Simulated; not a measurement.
## Cu_Zn-H (0) in a 64-atom cell of ZnSe (F-43m)

Wanted: the geometry of Cu_Zn-H at charge 0 in ZnSe (F-43m), and the states that it brings. We take a cell of 64 host atoms with 1 Cu put on a site of the host and 1 H added.

Program: an electronic-structure code. Level of theory: plane-wave PAW DFT, r2SCAN; relaxation and single points of a defect supercell. Results are calculated unless marked as measured.

This is a report of a sequence of runs, with most program output left out.

### Step 1. Set-up

The cell holds 65 atoms: 31 Zn, 32 Se, 1 Cu and 1 H. Cell: a = 11.330 Å, b = 11.330 Å, c = 11.330 Å, α = 90.0°, β = 90.0°, γ = 90.0°. It derives from ZnSe (space group F-43m). Nearest the centre at fractional (0.500, 0.500, 0.500): Cu57 at 0.00 Å, Se8 at 2.45 Å, Se46 at 2.45 Å, Se31 at 2.45 Å, Se53 at 2.45 Å, H65 at 3.94 Å, Zn19 at 4.01 Å, Zn27 at 4.01 Å.

Coordinates:

```xyz
65
Lattice="11.3301 0.0000 0.0000 0.0000 0.0000 -11.3301 0.0000 11.3301 0.0000" Properties=species:S:1:pos:R:3 pbc="T T T"
Zn    0.0000    0.0000    0.0000
Zn    0.0000    2.8325   -2.8325
Zn    2.8325    2.8325    0.0000
Zn    2.8325    0.0000   -2.8325
Se    1.4163    4.2488   -1.4163
Se    1.4163    1.4163   -4.2488
Se    4.2488    1.4163   -1.4163
Se    4.2488    4.2488   -4.2488
Zn    0.0000    5.6651    0.0000
Zn    0.0000    8.4976   -2.8325
Zn    2.8325    8.4976    0.0000
Zn    2.8325    5.6651   -2.8325
Se    1.4163    9.9138   -1.4163
Se    1.4163    7.0813   -4.2488
Se    4.2488    7.0813   -1.4163
Se    4.2488    9.9138   -4.2488
Zn    0.0000    0.0000   -5.6651
Zn    0.0000    2.8325   -8.4976
Zn    2.8325    2.8325   -5.6651
Zn    2.8325    0.0000   -8.4976
Se    1.4163    4.2488   -7.0813
Se    1.4163    1.4163   -9.9138
Se    4.2488    1.4163   -7.0813
Se    4.2488    4.2488   -9.9138
Zn    0.0000    5.6651   -5.6651
Zn    0.0000    8.4976   -8.4976
Zn    2.8325    8.4976   -5.6651
Zn    2.8325    5.6651   -8.4976
Se    1.4163    9.9138   -7.0813
Se    1.4163    7.0813   -9.9138
Se    4.2488    7.0813   -7.0813
Se    4.2488    9.9138   -9.9138
Zn    5.6651    0.0000    0.0000
Zn    5.6651    2.8325   -2.8325
Zn    8.4976    2.8325    0.0000
Zn    8.4976    0.0000   -2.8325
Se    7.0813    4.2488   -1.4163
Se    7.0813    1.4163   -4.2488
Se    9.9138    1.4163   -1.4163
Se    9.9138    4.2488   -4.2488
Zn    5.6651    5.6651    0.0000
Zn    5.6651    8.4976   -2.8325
Zn    8.4976    8.4976    0.0000
Zn    8.4976    5.6651   -2.8325
Se    7.0813    9.9138   -1.4163
Se    7.0813    7.0813   -4.2488
Se    9.9138    7.0813   -1.4163
Se    9.9138    9.9138   -4.2488
Zn    5.6651    0.0000   -5.6651
Zn    5.6651    2.8325   -8.4976
Zn    8.4976    2.8325   -5.6651
Zn    8.4976    0.0000   -8.4976
Se    7.0813    4.2488   -7.0813
Se    7.0813    1.4163   -9.9138
Se    9.9138    1.4163   -7.0813
Se    9.9138    4.2488   -9.9138
Cu    5.6651    5.6651   -5.6651
Zn    5.6651    8.4976   -8.4976
Zn    8.4976    8.4976   -5.6651
Zn    8.4976    5.6651   -8.4976
Se    7.0813    9.9138   -7.0813
Se    7.0813    7.0813   -9.9138
Se    9.9138    7.0813   -7.0813
Se    9.9138    9.9138   -9.9138
H     3.3895    3.3895   -3.3895
```

Known beforehand: the electronic dielectric constant, 7.35, and the static one, 9.84, computed on the host (DFPT, PBEsol, on the LDA cell), and a cell off the functional's own equilibrium shifts the ionic part.

The cell's shortest repeat is 11.3 Å.

### Step 2. Geometry, r2SCAN

Random displacements of about 0.05 Å break the site symmetry at the start, so that the relaxation can reach a distorted minimum if there is one. Forces are taken at the zone centre alone.

q0.relax_smeared/input.yaml

```yaml
crystal:
  lattice:
    - [5.66505498, 0.0, 0.0]
    - [0.0, 0.0, -5.66505498]
    - [0.0, 5.66505498, 0.0]
  atoms:
    - { symbol: Zn, position: [0.0, 0.0, 0.0] }
    - { symbol: Zn, position: [0.0, 0.5, 0.5] }
    - { symbol: Zn, position: [0.5, 0.0, 0.5] }
    - { symbol: Zn, position: [0.5, 0.5, 0.0] }
    - { symbol: Se, position: [0.25, 0.25, 0.75] }
    - { symbol: Se, position: [0.25, 0.75, 0.25] }
    - { symbol: Se, position: [0.75, 0.25, 0.25] }
    - { symbol: Se, position: [0.75, 0.75, 0.75] }
  supercell: [2, 2, 2]
  defects:
    - { substitution: { at: 56, symbol: Cu } }
    - { interstitial: { symbol: H, position: [0.299159, 0.299159, 0.299159] } }
basis:
  ecutwfc: 500
  xc_grid: 2
hamiltonian:
  xc: r2scan
kpoints:
  mp_grid: { grid: [1, 1, 1] }
scf:
  occupations: { method: fermi_dirac, width: 0.01 }
  max_iter: 100
output:
  forces: true
  charged_corrections:
    epsilon: 7.35
    static_epsilon: 9.84
    defect_position: [0.5, 0.5, 0.5]
relax:
  f_tol: 0.01
  max_steps: 80
  random_displacement: { amplitude: 0.05, seed: 5993 }
checkpoint:
  write: "../q0.relax_smeared.run"
  compress: false
  write_wavefunctions: true
  write_every: 100000
```

On the command line:

```bash
dft run input.yaml --threads 4 --pin off --max-ram 14131MiB --backend cpu --events-out ev --progress --plain --runs-dir out
```

Run time: 6 min. Hardware: 4 threads of Arm Neoverse V1, shared host; peak memory 3.5 GiB; 24 min of CPU time.

Relaxation path:

```tsv
step	energy less that of the first step (eV)	largest force component (eV/Å)
1	0.0000	1.0310
2	-0.9018	0.5111
3	-1.0899	0.3030
4	-1.1824	0.2226
5	-1.2305	0.0893
6	-1.2369	0.0449
7	-1.2390	0.0079
8	-1.2390	0.0079
```

The atoms that moved most (Å, from the sites as typed, ahead of the random displacement, the mean shift of all atoms taken out):

```tsv
atom	dx	dy	dz	length
Cu57	0.331	0.332	-0.331	0.574
Se8	-0.154	-0.153	0.154	0.266
H65	-0.142	-0.142	0.143	0.247
Zn19	-0.079	-0.080	-0.142	0.181
Zn12	-0.079	0.143	0.079	0.181
Zn34	0.142	-0.079	0.079	0.181
Zn60	-0.026	-0.030	0.026	0.048
Zn58	-0.030	-0.026	0.026	0.047
```

The largest force component ends at 0.0079 eV/Å, within the tolerance of 0.01 eV/Å. The energy fell by 1.24 eV, counted from the randomly displaced start.

The atoms nearest to the centre after the run:

```tsv
atom	distance (Å)
Cu57	0.577
Se53	2.453
Se46	2.455
Se31	2.456
Se8	2.715
Zn60	3.972
Zn59	3.972
Zn58	3.973
Zn51	4.003
Zn44	4.003
Zn50	4.003
Zn42	4.005
Zn28	4.005
Zn27	4.006
```

Neighbours of the added atoms: H65: Se8 1.47, Zn12 2.65, Zn34 2.65 Å.

### Step 3. Single point on the relaxed structure

Defect states can disperse in a cell of this size, so the energy is taken again at a 2×2×2 shifted mesh, on the relaxed structure. This run also reports how far each state near the gap is spread.

The sampling is now a 2×2×2 shifted mesh.

q0.point/input.yaml

```yaml
crystal:
  checkpoint: "../q0.relax_smeared.run"
  host: checkpoint
basis:
  ecutwfc: 500
  xc_grid: 2
hamiltonian:
  xc: r2scan
kpoints:
  mp_grid: { grid: [2, 2, 2], shift: [0.5, 0.5, 0.5] }
scf:
  occupations: { method: fermi_dirac, width: 0.01 }
  max_iter: 100
output:
  forces: true
  eigenvalues: true
  charged_corrections:
    epsilon: 7.35
    static_epsilon: 9.84
    defect_position: [0.5, 0.5, 0.5]
  eigenstates: { localisation: true }
  populations: true
  band_densities: [{ bands: [v1, v1] }, { bands: [c1, c1] }]
  write_density: true
  write_potential: true
  volumetric_format: npy
checkpoint:
  read: "../q0.relax_smeared.run"
  write: "../q0.point.run"
  compress: false
  write_wavefunctions: false
  write_every: 100000
```

It took 10 min on 4 threads; peak memory 9.5 GiB.

Under r2SCAN at a 2×2×2 shifted mesh the largest force component on this structure is 0.11 eV/Å, so it isn't at rest in these settings.

States next to the filling edge at the first k-point, on the run's own zero (eigenstates.tsv). The participation number counts the atoms that a state is spread over, of 65; bands count from 0.

```tsv
spin	band	energy (eV)	occupation	participation	largest share on	share
both	446	6.126	2.00	3.1	Cu57	0.56
both	447	6.126	2.00	3.1	Cu57	0.56
both	448	6.223	2.00	28.5	Cu57	0.13
both	449	6.223	2.00	28.6	Cu57	0.13
both	450	6.903	2.00	4.0	Cu57	0.47
both	451	6.904	2.00	4.0	Cu57	0.47
both	452	9.268	0.00	55.3	Zn19	0.04
both	453	9.545	0.00	41.4	Se8	0.06
both	454	9.911	0.00	45.2	H65	0.06
both	455	10.229	0.00	57.9	Zn34	0.03
both	456	10.229	0.00	57.9	Zn19	0.04
```

Under r2SCAN at the first k-point of a 2×2×2 shifted mesh, the highest filled state is spread over 4 of 65 atoms, and the lowest empty one, 2.36 eV above it, is spread over 55 of 65 atoms.

Löwdin populations of the atoms near the centre, and their excess over far atoms of the same element, which can also hold differences between inequivalent host sites (the log counts sites from 0):

```tsv
atom	distance from the centre (Å)	electrons	excess
Cu57	0.58	18.491	-
Se53	2.45	17.020	-0.065
Se46	2.46	17.020	-0.065
Se31	2.46	17.020	-0.065
Se8	2.72	16.604	-0.482
Zn60	3.97	10.732	0.003
Zn59	3.97	10.732	0.003
Zn58	3.97	10.732	0.003
```

Smooth density of the highest filled band in the ac plane at fractional y = 0.500, through the centre, with atoms of Zn and Cu within 0.45 Å of it.

Ten steps, logarithmic in the rise over the least value, from '0' (-0.10 × 1e-1 Å⁻³) to '9' (8.32 × 1e-1 Å⁻³), each cell a mean:
```
21111111111111111111111111111111
11111111111111111111111111111111
11111111111111111111111111111111
11111111111111111111111111111111
11111111111111111111111111111111
11111112321111111111111221111111
11111112222111111111111221111111
11111111122221122211111111111111
11111111111222223222211111111111
11111111111222346531221111111111
11111111111122369974221111111111
11111111111111116985321111111111
11111111111111110454321111111111
11111111111111111222221111111111
11111111111111111122221111111111
11111111111111111112222111111111
11111111111111111111122221111111
11111111111111111111111232111111
11111111111111111111111222111111
11111111111111111111111111111111
11111111111111111111111111111111
11111111111111111111111111111111
11111111111111111111111111111111
21111111111111111111111111111112
```
Columns run along a (11.3 Å), rows up along c (11.3 Å). Atoms in or near the plane, at fractional coordinates: Zn at (0.00, 0.00), Zn at (0.24, 0.24), Zn at (0.00, 0.50), Zn at (0.25, 0.75), Zn at (0.50, 0.00), Zn at (0.75, 0.25), Cu at (0.53, 0.53), Zn at (0.75, 0.75).

Smooth density of the lowest empty band in the ac plane at fractional y = 0.500, through the centre, with atoms of Zn and Cu within 0.45 Å of it.

Values in units of 1e-3 Å⁻³, 13 rows by 16 columns, each cell a mean:
```
1.1 1.0 0.3 0.3 0.3 0.4 1.5 2.6 2.3 2.3 0.8 0.5 0.4 0.4 0.9 1.3
0.8 0.5 0.5 1.0 0.9 0.5 0.5 1.2 1.4 0.6 0.5 0.9 1.2 0.7 0.5 0.7
0.4 0.6 1.7 2.3 1.6 1.5 0.6 0.4 0.4 0.4 1.1 2.0 2.1 1.9 0.6 0.4
0.6 0.9 2.0 2.0 1.1 2.0 0.7 0.4 0.4 0.6 1.6 1.5 1.1 2.0 0.6 0.4
1.2 0.9 0.8 1.4 1.6 0.9 0.4 0.4 0.7 0.8 1.0 1.5 1.5 0.7 0.5 0.9
3.1 2.0 0.6 0.4 0.4 0.3 0.4 0.7 2.2 0.9 0.7 0.5 0.4 0.4 1.2 2.9
0.8 3.0 0.9 0.4 0.2 0.2 0.6 0.7 2.0 1.2 0.6 0.4 0.4 0.6 2.2 1.8
2.6 1.3 0.5 0.7 0.7 0.2 0.6 0.8 0.6 0.4 0.4 0.5 0.5 0.5 0.9 2.2
0.5 0.4 1.2 4.3 5.0 2.0 0.3 0.2 0.3 0.4 0.9 1.8 1.8 0.9 0.4 0.5
0.3 0.7 3.5 3.5 2.8 5.4 1.2 0.3 0.3 0.5 1.7 1.6 0.5 2.1 0.6 0.3
0.2 0.4 1.9 3.8 5.1 3.0 0.7 0.5 0.5 0.5 1.1 2.5 2.5 1.6 0.5 0.2
0.7 0.3 0.4 1.1 1.2 0.5 0.6 1.8 2.2 1.1 0.8 1.1 1.1 0.6 0.5 0.7
0.7 0.9 0.3 0.3 0.3 0.5 1.8 2.5 1.5 3.0 1.1 0.6 0.5 0.4 1.1 1.0
```
Columns run along a (11.3 Å), rows up along c (11.3 Å). Atoms in or near the plane, at fractional coordinates: Zn at (0.00, 0.00), Zn at (0.24, 0.24), Zn at (0.00, 0.50), Zn at (0.25, 0.75), Zn at (0.50, 0.00), Zn at (0.75, 0.25), Cu at (0.53, 0.53), Zn at (0.75, 0.75).

Valence density in the ac plane at fractional y = 0.500, through the centre, with atoms of Zn and Cu within 0.45 Å of it. It is the smooth field of the valence electrons, not physical close to the nuclei.

Ten steps, logarithmic in the rise over the least value, from '_' (0 e/Å³) to '@' (26 e/Å³), each cell a mean:
```
%%++::..__________________..--##%%**::..__________________..==##
--::..____________________....::--::....__________________....::
________________________..______________________________________
__________..............__________________............__________
__________..::==++--....__________________..::====--..__________
__________..==%%@@##--..__________________..==%%@@**::..________
__________..--##%%++::..__________________..--##%%++::..________
__________....::::::....__________________....----::....________
________..________________________........______________________
........____________________....----::....________________......
++--....____________________..==##%%++::..________________..::==
@@**::..____________________..==%%%%**::..________________..==%%
%%++::..______________________::====--..__________________..--##
::::..____________________________....____________________....::
________________________________________________________..______
______________....________________________..............________
__________..::--==::..____________________..::==++--....________
__________..++%%%%++::____________________..==%%@@##--..________
__________..==%%%%==::____________________..--##%%++::..________
__________..::----::..____________________....::::::..__________
________........________________________..______________________
........____________________............__________________......
==--....__________________..::==++--....__________________..::==
@@**::..__________________..==%%@@##::..__________________..==%%
```
Columns run along a (11.3 Å), rows up along c (11.3 Å). Atoms in or near the plane, at fractional coordinates: Zn at (0.00, 0.00), Zn at (0.24, 0.24), Zn at (0.00, 0.50), Zn at (0.25, 0.75), Zn at (0.50, 0.00), Zn at (0.75, 0.25), Cu at (0.53, 0.53), Zn at (0.75, 0.75).

### Step 4. A twin run

The first relaxation is repeated from another random start, with a change in its input.

q0.try0/input.yaml

```yaml
crystal:
  lattice:
    - [5.66505498, 0.0, 0.0]
    - [0.0, 0.0, -5.66505498]
    - [0.0, 5.66505498, 0.0]
  atoms:
    - { symbol: Zn, position: [0.0, 0.0, 0.0] }
    - { symbol: Zn, position: [0.0, 0.5, 0.5] }
    - { symbol: Zn, position: [0.5, 0.0, 0.5] }
    - { symbol: Zn, position: [0.5, 0.5, 0.0] }
    - { symbol: Se, position: [0.25, 0.25, 0.75] }
    - { symbol: Se, position: [0.25, 0.75, 0.25] }
    - { symbol: Se, position: [0.75, 0.25, 0.25] }
    - { symbol: Se, position: [0.75, 0.75, 0.75] }
  supercell: [2, 2, 2]
  defects:
    - { substitution: { at: 56, symbol: Cu } }
    - { interstitial: { symbol: H, position: [0.299159, 0.299159, 0.299159] } }
basis:
  ecutwfc: 500
  xc_grid: 2
hamiltonian:
  xc: r2scan
kpoints:
  mp_grid: { grid: [1, 1, 1] }
scf:
  occupations: { method: cold, width: 0.3 }
  max_iter: 100
output:
  forces: true
  charged_corrections:
    epsilon: 7.35
    static_epsilon: 9.84
    defect_position: [0.5, 0.5, 0.5]
relax:
  f_tol: 0.01
  max_steps: 40
  random_displacement: { amplitude: 0.05, seed: 6093 }
```

Elapsed: 11 min, on 4 threads; peak memory 3.1 GiB.

What was changed: wide smearing. The energy stays within 0.1 meV, so this change doesn't matter here.

From the caveats of place-levels on the r2SCAN run of this state at a 2×2×2 shifted mesh, each cut to its opening words:

- charge 0: its displacements don't fall off away from the defect: farther atoms stand 0.027 Å off the host's places

### Step 5. What came out

```
charge                                                                 : 0
total moment                                                           : none, the run has no spin polarisation
energy gained in the first finished relaxation of this state as set up : 1.24 eV, from the start as set up
largest displacement from the places given at the start                : 0.57 Å
atoms nearest to the centre                                            : Cu 0.58, Se 2.45, Se 2.46, Se 2.46, Se 2.72, Zn 3.97, Zn 3.97, Zn 3.97, Zn 4.00, Zn 4.00, Zn 4.00, Zn 4.00, Zn 4.00, Zn 4.01 Å
highest filled state at the first k-point                              : spread over 4 of 65 atoms
lowest empty state at the first k-point                                : 2.36 eV above it, spread over 55 of 65 atoms
```

What this shows: At charge 0 the cell relaxes by 1.24 eV from its start (a figure that depends in part on that start) in its first finished relaxation; after the last one (r2SCAN) atoms stand up to 0.57 Å from the places given at the start; at the first k-point the highest filled state is spread over 4 of 65 atoms and the lowest empty one lies 2.36 eV above it. place-levels (r2SCAN) holds charge 0 at 0 μB. The energy fell by 1.239 eV from the randomly displaced start; against the sites as typed, Cu57 ends farthest off, by 0.57 Å, once the mean shift is taken out. What this leaves open: r2SCAN makes the gap too small and tends to spread out bound carriers; force components of up to 0.11 eV/Å remain in a run at the final settings.

[Logs are printed without paths, hosts, clocks, repeated set-up lines and the standing remarks that a program may print on its own settings, such as how far it seeks lower states.]

[Hosts, paths, dates, database ids (printed as entryN), source tags and the programs' standing remarks are cut or masked in the printed files.]

[A defect's name tells the site on which it was built; relaxed atoms can leave that site.]

[For some hosts the program warned that the k-mesh of the response run may be too coarse for force constants and the static dielectric constant; such warnings are not shown here.]
